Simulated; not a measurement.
### Gd in P-3m1, not its usual structure: parallel and opposed starts

Symmetry: P-3m1, No. 164, trigonal system. Conventional cell: a = 3.656 Å, b = 3.656 Å, c = 11.780 Å, α = 90.00°, β = 90.00°, γ = 120.00°. Nearest to Gd lie 12 Gd at 3.60 to 3.66 Å. Nearest to Gd lie 12 Gd at 3.64 to 3.66 Å. Nearest to Gd lie 12 Gd at 3.60 to 3.66 Å.

```xyz
4
Lattice="3.6555 0.0000 0.0000 -1.8278 3.1658 0.0000 0.0000 0.0000 11.7796" Properties=species:S:1:pos:R:3 pbc="T T T"
Gd    0.0000    0.0000    0.0000
Gd    0.0000    0.0000    5.8898
Gd    0.0000    2.1105    2.9223
Gd    1.8278    1.0553    8.8573
```

```
method                            : PBE with U = 6 eV on Gd f; plane-wave spin-polarised DFT, collinear, default PAW files, self-consistent single point (and 1 further level or step)
program                           : unnamed code
settings of one run               : cutoff 420 eV, 14×14×4 k-mesh, Fermi-Dirac occupations, smearing width 0.1 eV, start orbitals atoms
cost                              : 6 runs, 9.8 min in all on 2 threads of Arm Neoverse V1, shared host (the runs of this entry)
notes                             : This is not the structure that Gd takes at ambient pressure and room temperature; it is a model or a phase of other conditions. In doubt: warnings of the run leave room for a lower electronic state (in some of the runs), so energies may not be the lowest and differences between runs may mislead. The program’s warnings: filled band counts differ across k points and other magnetic order. Functional: PBE with U = 6 eV on Gd f. The cell is a computed entry of a database, at its computed volume; whether it is the phase that this substance takes at low temperature was not checked, so the results belong to this structure alone. The 4f shell is half filled, so it carries no orbital moment to first order.
lowest state found                : antiferromagnetic (initial antiferro +−+−)
largest site moment in that state : 7.46 μB
net moment a cell in that state   : -0.05 μB
next state                        : ferromagnetic, 7.05 meV a magnetic atom higher
```

Of the runs that finished, the antiferromagnetic state from the start «antiferro +−+−» lies lowest, with moments up to 7.46 μB, 7.1 meV a magnetic atom below the next, a ferromagnetic state. The moments on Gd change by no more than 2 % between the orders, so they keep their size.

[Logs and program files are shortened in this print: banners, set-up blocks, solver, clock and traceback lines can be left out without a mark of their own.]

[Logs are printed without paths, hosts, clocks, repeated set-up lines and the standing remarks that a program may print on its own settings, such as how far it seeks lower states.]

[Hosts, paths, dates, database ids (printed as entryN), source tags and the programs' standing remarks are cut or masked in the printed files.]

[Where a cell is said to come from a database of computed structures, the database is the Materials Project.]
